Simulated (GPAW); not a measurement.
# Calculated records

```
! title: How the form of the self-energy moves the gap of HgS (Cinnabar)
! method: DFT, PBE, plane waves, PAW (and 3 further levels or steps)
! program: GPAW 26.7.0
! settings of one run: cutoff 450 eV, GPAW PAW setups 1.2.1 data release, 3×3×2 k-mesh, nbands 330
! cost: 6 runs, 5.8 min in all on 4 MPI ranks of Intel Xeon Platinum 8375C at 2.90GHz (Ice Lake), shared host (the runs of this entry)
! notes: The cell and positions come from the Crystallography Open Database and are kept as given unless a step says otherwise. Limits: no spin-orbit coupling. Bands and cutoff are finite, so the gap is not at the basis limit. The miss can reach some tenths of an eV and take either sign; the mesh is an error of its own. The program warns of a poor linear fit in the extrapolation of some level, so the extrapolated values are rough. The 3×3×2 mesh is coarse for this cell, which bears on the long-range parts of exchange and screening.
! G0W0, Godby-Needs plasmon pole: 2.318 eV
! one-shot HSE06: 2.284 eV
! G0W0, extrapolated in the cutoff: 2.424 eV
! one-shot PBE0: 2.966 eV
! G0W0, full frequency, Hilbert transform: 2.292 eV
! known limits: not at the basis limit; no spin-orbit coupling; coarse k mesh
CELL_PARAMETERS angstrom
4.14500 0.00000 0.00000
-2.07250 3.58968 0.00000
0.00000 0.00000 9.49600
ATOMIC_POSITIONS crystal
Hg 0.71980 0.00000 0.66667
Hg 0.00000 0.71980 0.33333
Hg 0.28020 0.28020 0.00000
S 0.48890 0.00000 0.16667
S 0.00000 0.48890 0.83333
S 0.51110 0.51110 0.50000
```

[Paths, hosts, dates, memory and timing lines, banners, echoed tables and standing remarks are left out of the program output.]

[Logs are printed without paths, hosts, clocks, repeated set-up lines and the standing remarks that a program may print on its own settings, such as how far it seeks lower states.]

[Runs of the session that timed out or met a known fault of the program may be left out.]

[Hosts, paths, dates, database ids (printed as entryN), source tags and the programs' standing remarks are cut or masked in the printed files.]
